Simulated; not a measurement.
# From HSE06 to G0W0: CaSnO3 (R-3), part 2 of 2

How far does one-shot GW move the HSE06 gap of CaSnO3 (R-3)?

HSE06, then G0W0 on it, plane waves, PAW. Known limits of the many-body steps: finite bands, screening cutoff and k mesh; no spin-orbit coupling in G0W0.

So far. Step 2 (HSE06 levels on the mesh and at listed points): Over mesh and listed points the gap is 5.028 eV, from k = (0.167, 0.333, -0.167) to k = Γ. The least direct gap found is 5.331 eV, at k = Γ. On the 4×4×4 mesh alone the same run gives 5.038 eV, so that mesh misses an edge of HSE06: 5.038 − 5.028 = +0.010 eV.

In doubt: masses and optical values from hybrid runs of this build are listed as unsure (step 3), which bears on the screening that GW takes from such a start.

**3. The quasiparticle correction**

G0W0 replaces the xc potential by a self-energy built once from the orbitals of the start. Levels are corrected in the window of bands that the input names, at points of the mesh.

This step: G0W0 on HSE06, plane waves, PAW.

Input file input.yaml:

```yaml
crystal:
  lattice:
    - [2.7435189152, 1.5839713842, 5.0955018022]
    - [-2.7435189152, 1.5839713842, 5.0955018022]
    - [0.0, -3.1679427685, 5.0955018022]
  atoms:
    - { symbol: Ca, position: [0.633, 0.633, 0.633] }
    - { symbol: Ca, position: [0.367, 0.367, 0.367] }
    - { symbol: Sn, position: [0.8447, 0.8447, 0.8447] }
    - { symbol: Sn, position: [0.1553, 0.1553, 0.1553] }
    - { symbol: O, position: [0.8, 0.04, 0.447] }
    - { symbol: O, position: [0.04, 0.447, 0.8] }
    - { symbol: O, position: [0.447, 0.8, 0.04] }
    - { symbol: O, position: [0.2, 0.96, 0.553] }
    - { symbol: O, position: [0.96, 0.553, 0.2] }
    - { symbol: O, position: [0.553, 0.2, 0.96] }
kpoints:
  mp_grid: { grid: [4, 4, 4] }
hamiltonian:
  xc: hse06
  pseudopotentials: { kind: paw, source: dft }
scf:
  occupations: { method: fixed }
gw:
  n_empty_bands: 853
  ecut_chi: 200
  qp_bands: [v2, c2]
  qp_kpoints: band_edges
  screening: { model: contour_deformation }
```

On the command line:

```
$ dft run input.yaml --threads 3 --pin off --max-ram 64512MiB --backend cuda --events-out ev --progress --plain --runs-dir out --devices 1 --max-vram 24GiB  # rebuilt from the run's record
```

Numbers of over 12 decimals in the logs are rounded to 6 here.

Log:

```text
GPUs: using 1 of 1 available (devices: 1).
[...]
GPU FFT provider: cuFFT
GPU libraries: cuBLAS 13.8.2, cuFFT 12.4.0, cuSOLVER 12.3.4
Crystal: 10 atoms, lattice volume = 132.860 Å³
Basis set: ecut = 930 eV, 8575 PW (Γ)
Bands: 60, of which v1, the nominal top of the filled ones, is band 50 counted from 1 (49 counted from 0)
Symmetry: 6 space group operations
[...]
k-points: 14 of 64
[...]
GPU buffer pool allocated for 373248 grid points (all kernels)
[...]
SCF iter   1: F=—  HF=-26499.190286 eV  |F-HF|=—  |Δ(HF+E_count)|=         —  Δρ=7.60e-2  dr2=1.05e1  ethr=1.00e-1  ⟨swp⟩=7.7  Hψ=2879  notcnv=0
[...]
SCF iter   6: F=-26495.880405 eV  HF=-26495.880279 eV  |F-HF|=1.26e-4  |Δ(HF+E_count)|=   9.90e-4  Δρ=3.82e-4  dr2=9.26e-5  ethr=3.72e-6  ⟨swp⟩=3.0  Hψ=2155  notcnv=0
SCF 1 stopped early in 6 iterations: F = -26495.880405 eV  dr2 = 9.26e-5
[...]
GPU FFT provider: cuFFT
GPU libraries: cuBLAS 13.8.2, cuFFT 12.4.0, cuSOLVER 12.3.4
[...]
GPU buffer pool allocated for 373248 grid points (all kernels)
[...]
Frozen-core exchange: fock
SCF iter   1: F=—  HF=-26504.804132 eV  |F-HF|=—  |Δ(HF+E_count)|=         —  Δρ=9.53e-3  dr2=1.05e-1  ethr=9.26e-7  ⟨swp⟩=8.8  Hψ=5153  notcnv=0
[...]
SCF iter   6: F=-26504.807762 eV  HF=-26504.807763 eV  |F-HF|=9.50e-7  |Δ(HF+E_count)|=   1.65e-5  Δρ=3.38e-5  dr2=2.65e-6  ethr=4.53e-8  ⟨swp⟩=3.0  Hψ=2266  notcnv=0
SCF 2 stopped early in 6 iterations: F = -26504.807762 eV  dr2 = 2.65e-6
[...]
hybrid outer 1: dexx = +4.261e-2 eV, tail = 3.80e-5 eV
GPU FFT provider: cuFFT
GPU libraries: cuBLAS 13.8.2, cuFFT 12.4.0, cuSOLVER 12.3.4
GPU buffer pool allocated for 373248 grid points (all kernels)
[...]
Frozen-core exchange: fock
SCF iter   1: F=—  HF=-26504.807661 eV  |F-HF|=—  |Δ(HF+E_count)|=         —  Δρ=5.27e-5  dr2=1.58e-6  ethr=1.90e-7  ⟨swp⟩=5.0  Hψ=2145  notcnv=0
[...]
SCF iter   2: F=-26504.807661 eV  HF=-26504.807661 eV  |F-HF|=6.46e-9  |Δ(HF+E_count)|=   1.33e-7  Δρ=1.58e-5  dr2=9.51e-8  ethr=4.92e-11  ⟨swp⟩=3.4  Hψ=4847  notcnv=0
SCF 3 converged in 2 iterations: F = -26504.807661 eV  dr2 = 9.51e-8
[...]
the search or the solves at the SCF's close seem to have found levels that the self-consistency loop had missed (the run counts 1). By its estimate they hold under 1e-12 electrons; where the run keeps them, the occupations were computed again with them
[...]
NSCF: frozen V_eff on 14 k-points
Exchange-term sweep: 0 of 14 (spin, k) points
Exchange-term sweep: 1 of 14 (spin, k) points
Exchange-term sweep: 2 of 14 (spin, k) points
Exchange-term sweep: 3 of 14 (spin, k) points
Exchange-term sweep: 4 of 14 (spin, k) points
Exchange-term sweep: 5 of 14 (spin, k) points
Exchange-term sweep: 6 of 14 (spin, k) points
Exchange-term sweep: 7 of 14 (spin, k) points
Exchange-term sweep: 8 of 14 (spin, k) points
Exchange-term sweep: 9 of 14 (spin, k) points
Exchange-term sweep: 10 of 14 (spin, k) points
Exchange-term sweep: 11 of 14 (spin, k) points
Exchange-term sweep: 12 of 14 (spin, k) points
Exchange-term sweep: 13 of 14 (spin, k) points
Exchange-term sweep: 14 of 14 (spin, k) points
G₀W₀ screening: q 1/14
[... further progress lines ...]
[...]
Free energy (F): -26504.807662 eV
Frozen-core exchange: fock
[...]
Internal energy: -26504.807662 eV  (E = F + TS)
E sigma→0 (E₀):  -26504.807662 eV
Fermi energy:    7.456746 eV
[...]
--- Band table (eV; the first three rows and the last of 14) ---
  k-point 0: bands = [... 46 lower, 7.1004, 7.1105, 7.1641, 7.1641, 12.5022, 16.0547, 16.3249, 16.3249]
  k-point 1: bands = [... 46 lower, 7.1105, 7.1467, 7.2457, 7.3832, 13.5742, 15.7707, 16.0060, 16.1449]
  k-point 2: bands = [... 46 lower, 7.1905, 7.2224, 7.2421, 7.2440, 14.9931, 15.6020, 16.0363, 16.0830]
  k-point 13: bands = [... 46 lower, 7.2695, 7.2695, 7.2704, 7.2704, 14.0143, 15.7349, 16.5455, 16.5455]
  guard bands above this table: 6 of the run's 60 bands. The solve was not asked for them (output.publish_guard_bands: true or output.eigenvalues: true publishes all)
--- G₀W₀: contour deformation, 6 samples at zero and on the imaginary axis and 2 off it, 64 q-points, 853 empty bands' worth ---
  eigenvalues of the whole cell's RPA ε∞ on this k-mesh (on a slab, of 1 + 4πα/V) = 2.7562, 3.0166, 3.0166; static W/v taken at q = 0 is 0.340791
  bands read: the sum over 903 bands ends inside a degenerate multiplet in 1 slot, whose members it reads at an even weight; the widest, k=8: bands 903 to 904 (counted from 1) at 1/2 each
  gw.qp_kpoints: band_edges: 14 of 14 stored k-points solved, in 1 pass; an edge of the gap read off the rows below is read off those points alone
    ik  band        ε_KS         Σx   Σc(E_QP)       V_xc       Z   E_QP_lin       E_QP  E_QP is
     0    49      7.1641   -26.0904     3.6782   -21.9088  0.7984     6.6586     6.6608  root
     0    50      7.1641   -26.0904     3.6782   -21.9088  0.7984     6.6586     6.6608  root
     0    51     12.5022   -10.5712    -3.4963   -14.5800  0.8581    13.0159    13.0147  root
     0    52     16.0547    -7.1262    -4.4753   -12.5865  0.8502    17.0468    17.0397  root
     1    49      7.2457   -26.1694     3.6869   -21.9920  0.7977     6.7532     6.7552  root
     1    50      7.3832   -26.4855     3.6400   -22.3676  0.7989     6.9034     6.9052  root
     1    51     13.5742   -11.5943    -3.5546   -15.7599  0.8498    14.1869    14.1852  root
     1    52     15.7707    -6.9031    -4.3664   -12.1595  0.8550    16.6662    16.6607  root
     2    49      7.2421   -26.1712     3.7935   -21.8686  0.7973     6.7308     6.7330  root
     2    50      7.2440   -26.0005     3.8492   -21.6429  0.7955     6.7333     6.7356  root
     2    51     14.9931   -11.9970    -3.9522   -16.6973  0.8421    15.7443    15.7411  root
     2    52     15.6020    -8.3849    -4.3287   -13.5701  0.8527    16.4633    16.4585  root
     3    49      7.3097   -26.2929     3.6632   -22.1391  0.7984     6.8171     6.8191  root
     3    50      7.4567   -26.5024     3.7127   -22.3083  0.7981     6.9733     6.9753  root
     3    51     13.6957   -11.7054    -3.6204   -15.9670  0.8493    14.3389    14.3369  root
     3    52     15.5981    -6.7948    -4.3626   -12.0413  0.8563    16.4872    16.4819  root
     4    49      7.3301   -26.3575     3.6649   -22.2148  0.7983     6.8504     6.8523  root
     4    50      7.4252   -26.3320     3.7581   -22.0814  0.7973     6.9307     6.9327  root
     4    51     14.8501   -11.7948    -3.9739   -16.5353  0.8444    15.6200    15.6167  root
     4    52     15.4930    -7.2288    -4.3097   -12.3682  0.8566    16.3272    16.3227  root
     5    49      7.3284   -26.4169     3.5850   -22.3587  0.7995     6.8533     6.8552  root
     5    50      7.4240   -26.4055     3.7509   -22.1660  0.7973     6.9334     6.9354  root
     5    51     14.6682   -11.5636    -3.8989   -16.1913  0.8456    15.4000    15.3971  root
     5    52     15.5786    -6.8548    -4.2780   -11.9646  0.8562    16.4150    16.4104  root
     6    49      7.2641   -26.3920     3.6305   -22.2768  0.7994     6.7776     6.7795  root
     6    50      7.4308   -26.4844     3.6950   -22.3088  0.7983     6.9483     6.9502  root
     6    51     14.9020   -11.6631    -4.0614   -16.5205  0.8453    15.7016    15.6980  root
     6    52     15.6987    -7.2508    -4.3369   -12.4732  0.8533    16.5895    16.5842  root
     7    49      7.2278   -26.3529     3.7451   -22.1221  0.7974     6.7401     6.7421  root
     7    50      7.2371   -26.0290     3.8421   -21.6748  0.7961     6.7227     6.7250  root
     7    51     15.0630   -12.1197    -4.2105   -17.1928  0.8442    15.9299    15.9256  root
     7    52     15.2919    -7.4585    -4.3451   -12.6747  0.8569    16.1679    16.1630  root
     8    49      7.2821   -26.4177     3.6391   -22.2916  0.7992     6.7931     6.7951  root
     8    50      7.2821   -26.4177     3.6391   -22.2916  0.7992     6.7931     6.7951  root
     8    51     13.1846   -11.5481    -3.5366   -15.6802  0.8521    13.7816    13.7800  root
     8    52     15.9229    -8.9499    -4.3006   -14.1263  0.8493    16.8037    16.7987  root
     9    49      7.2822   -26.3189     3.6649   -22.1700  0.7986     6.7962     6.7982  root
     9    50      7.4083   -26.3626     3.7279   -22.1424  0.7978     6.9139     6.9160  root
     9    51     14.2351   -12.4309    -3.7732   -16.9274  0.8449    14.9611    14.9585  root
     9    52     15.7519    -8.2244    -4.2964   -13.3825  0.8514    16.6185    16.6136  root
[...]
11    49      7.3673   -26.4421     3.6572   -22.2985  0.7991     6.8789     6.8809  root
    11    50      7.4322   -26.4161     3.7147   -22.2171  0.7978     6.9460     6.9480  root
    11    51     14.3843   -12.5586    -3.9159   -17.2618  0.8444    15.1748    15.1716  root
    11    52     15.8241    -7.0653    -4.2762   -12.1887  0.8535    16.6763    16.6714  root
    12    49      7.2623   -26.3028     3.6825   -22.1326  0.7985     6.7727     6.7747  root
    12    50      7.3592   -26.3292     3.6816   -22.1571  0.7984     6.8667     6.8687  root
    12    51     15.1170   -11.3305    -4.2402   -16.4519  0.8461    16.0027    15.9981  root
    12    52     15.4973    -9.8363    -4.3165   -15.0390  0.8472    16.3884    16.3834  root
    13    49      7.2704   -26.4817     3.6724   -22.3317  0.7983     6.7909     6.7928  root
    13    50      7.2704   -26.4817     3.6724   -22.3317  0.7983     6.7909     6.7928  root
    13    51     14.0143   -12.7606    -3.7816   -17.2704  0.8451    14.7451    14.7425  root
    13    52     15.7349    -9.4986    -3.7447   -13.8058  0.8490    16.2992    16.2974  root
```

The job ended after 7 min (1 × NVIDIA H100 80GB HBM3 (shared by 3 runs) with 3 threads of AMD EPYC 7R13 (Zen 3), shared host; peak memory 6.1 GiB; 11 min of CPU time).

This step gave:

```
bands summed                                    : 903
RPA ε∞ on this mesh (eigenvalues)               : 2.756, 3.017, 3.017
plane waves in the screening matrix             : 851
q-points in the mesh                            : 64
G0W0 gap over the corrected points              : 6.039 eV
k of the valence top                            : 0, 0.25, 0.25
k of the conduction bottom                      : 0, 0, 0
starting gap on the mesh                        : 5.045 eV
Z at the valence top                            : 0.7981
Z at the conduction bottom                      : 0.8581
least direct G0W0 gap over the corrected points : 6.354 eV
```

Over all 14 irreducible mesh points the G0W0 gap is 6.039 eV, from k = (0.000, 0.250, 0.250) to k = Γ. The HSE06 gap of this run on the mesh is 5.045 eV. The two states that bound the G0W0 gap lie that far apart at the start, so the correction of the gap is 6.039 − 5.045 = +0.994 eV. The start of this run differs from the step before in files (soft_2 PAW and hard PAW) and plane-wave cutoff (420 eV and 930 eV).

Labels follow the order of the start: v1 is the top filled band, c1 the lowest empty one; levels that stay degenerate share a row, the window can cut a multiplet, doubted levels are not marked in this list, bands outside the window were not corrected, and the list may be a part of the corrected levels. The levels before and after the correction (eV, zero at the valence-band top of each column):

```tsv
	conduction bottom	valence top
HSE06	5.05	0.00
G0W0	6.04	0.00
```

```tsv
	level	occupation	energy (eV)
HSE06	Γ v2-v1	2	-0.293
HSE06	Γ c1	0	5.045
HSE06	Γ c2	0	8.598
HSE06	(0 0.25 0.25) v2	2	-0.147
HSE06	(0 0.25 0.25) v1	2	0.000
HSE06	(0 0.25 0.25) c1	0	6.239
HSE06	(0 0.25 0.25) c2	0	8.141
G0W0	Γ v2-v1	2	-0.314
G0W0	Γ c1	0	6.039
G0W0	Γ c2	0	10.064
G0W0	(0 0.25 0.25) v2	2	-0.156
G0W0	(0 0.25 0.25) v1	2	0.000
G0W0	(0 0.25 0.25) c1	0	7.362
G0W0	(0 0.25 0.25) c2	0	9.507
```

The parts of the quasiparticle energy for the two states that bound the G0W0 gap, in eV on the run's own scale (QP = start + Σx + Σc − Vxc, with Σc at the quasiparticle energy):

```tsv
edge	k	band	start	Σx	Σc	Vxc	Z	QP
valence top	(0.000, 0.250, 0.250)	50	7.457	−26.502	3.713	−22.308	0.798	6.975
conduction bottom	Γ	51	12.502	−10.571	−3.496	−14.580	0.858	13.015
```

For a hybrid start, Vxc holds its share of exact exchange.

**4. The runs together**

Each gap is the least one over the points named; times are wall times on shared hosts, not benchmarks. A G0W0 time includes the run's own self-consistent start. Runs with listed points see these and the mesh alone, so an edge that moves elsewhere is missed.

```tsv
level	mesh	files, cutoff	bands summed, screening	points	gap (eV)	valence top	conduction bottom	least direct gap (eV)	time
HSE06	4×4×4	soft_2 PAW, 420 eV	-	mesh and listed points	5.028	(0.167, 0.333, -0.167)	Γ	5.331	30 s
G0W0@HSE06	4×4×4	hard PAW, 930 eV	903, 200 eV	all 14 irreducible mesh points	6.039	(0.000, 0.250, 0.250)	Γ	6.354	7 min
```

**5. Outcome**

```json
{
 "HSE06 gap over mesh and listed points": "5.028 eV, from k = (0.167, 0.333, -0.167) to k = Γ",
 "G0W0@HSE06 gap over all 14 irreducible mesh points": "6.039 eV, from k = (0.000, 0.250, 0.250) to k = Γ",
 "GW settings": "4×4×4 mesh, 853 empty bands, screening to 200 eV, hard PAW files",
 "known limits": "finite bands, screening cutoff and k mesh; no spin-orbit coupling in G0W0"
}
```

What this shows: Over all 14 irreducible mesh points the G0W0 gap is 6.039 eV, from k = (0.000, 0.250, 0.250) to k = Γ. The HSE06 gap of this run on the mesh is 5.045 eV. The two states that bound the G0W0 gap lie that far apart at the start, so the correction of the gap is 6.039 − 5.045 = +0.994 eV. The valence state moves by 6.975 − 7.457 = −0.482 eV and the conduction state by 13.015 − 12.502 = +0.513 eV, on the run's own scale; how far single levels stand from their limit in bands is not shown. Over mesh and listed points, HSE06 puts the valence top at k = (0.167, 0.333, -0.167), where no G0W0 correction was computed. The G0W0 gap over the whole zone is therefore not known from this run; at its settings it can only be equal to or under the 6.039 eV found, and no correction is carried over from another point. For the start itself the gap is 5.028 eV over mesh and listed points and 5.045 eV on the mesh of the G0W0 run, in runs that differ in files (soft_2 PAW and hard PAW) and plane-wave cutoff (420 eV and 930 eV). No second run with other bands and screening cutoff is shown, so the distance to the basis limit is not known. On another start, G0W0@LDA runs of this series (4×4×4 mesh, hard PAW; not shown as steps) give 5.094 eV with 446 bands and 120 eV, 5.238 eV with 903 bands and 200 eV and 5.308 eV with 1617 bands and 300 eV. G0W0 on other starts in this series, not shown as steps and not all at these settings: 5.238 eV on LDA (4×4×4, hard PAW, 903 bands, 200 eV). Two runs of this series at another level, not shown as steps, test spin-orbit coupling. LDA+SOC against LDA: 3.243 − 3.240 = +0.003 eV, with the same mesh, set of files (read in its fully relativistic form for the spin-orbit run) and cutoff, and both edges at the same k points. The spin-orbit run sees mesh and listed points alone, so its gap is an upper bound: the coupling can move an edge off these points, and the change over the zone, its sign included where it is small, is not known. What spin-orbit coupling does to the G0W0 levels was not computed, so no sum with the G0W0 gap is formed. The G0W0 runs are scalar-relativistic. No pair of G0W0 runs that differ in the mesh alone is shown (4×4×4 is a supercell whose nearest images lie 22 Å apart), so the error from the mesh is not known here. G0W0 is shown with one set of atomic data (hard PAW), so the error from the files is not known here.

[Paths, hosts, dates, memory and timing lines, banners, echoed tables and standing remarks are left out of the program output.]

[Logs are printed without paths, hosts, clocks, repeated set-up lines and the standing remarks that a program may print on its own settings, such as how far it seeks lower states.]

[Runs of the session that timed out or met a known fault of the program may be left out.]

[Cells called generated may have been cut or substituted from an entry of the Crystallography Open Database or the Materials Project.]

[Hosts, paths, dates, database ids (printed as entryN), source tags and the programs' standing remarks are cut or masked in the printed files.]

[Where an RPA ε∞ is given, it is that of the G0W0 mesh and is not shown converged in it. Names of k-points follow the symmetry that the program found, which can be lower than the space group named. Band edges on a path are those of the sampled points; other points can move an edge, and change direct to indirect where valleys lie close.]

[Hybrid gaps are those of their k-mesh and are not shown converged in it.]
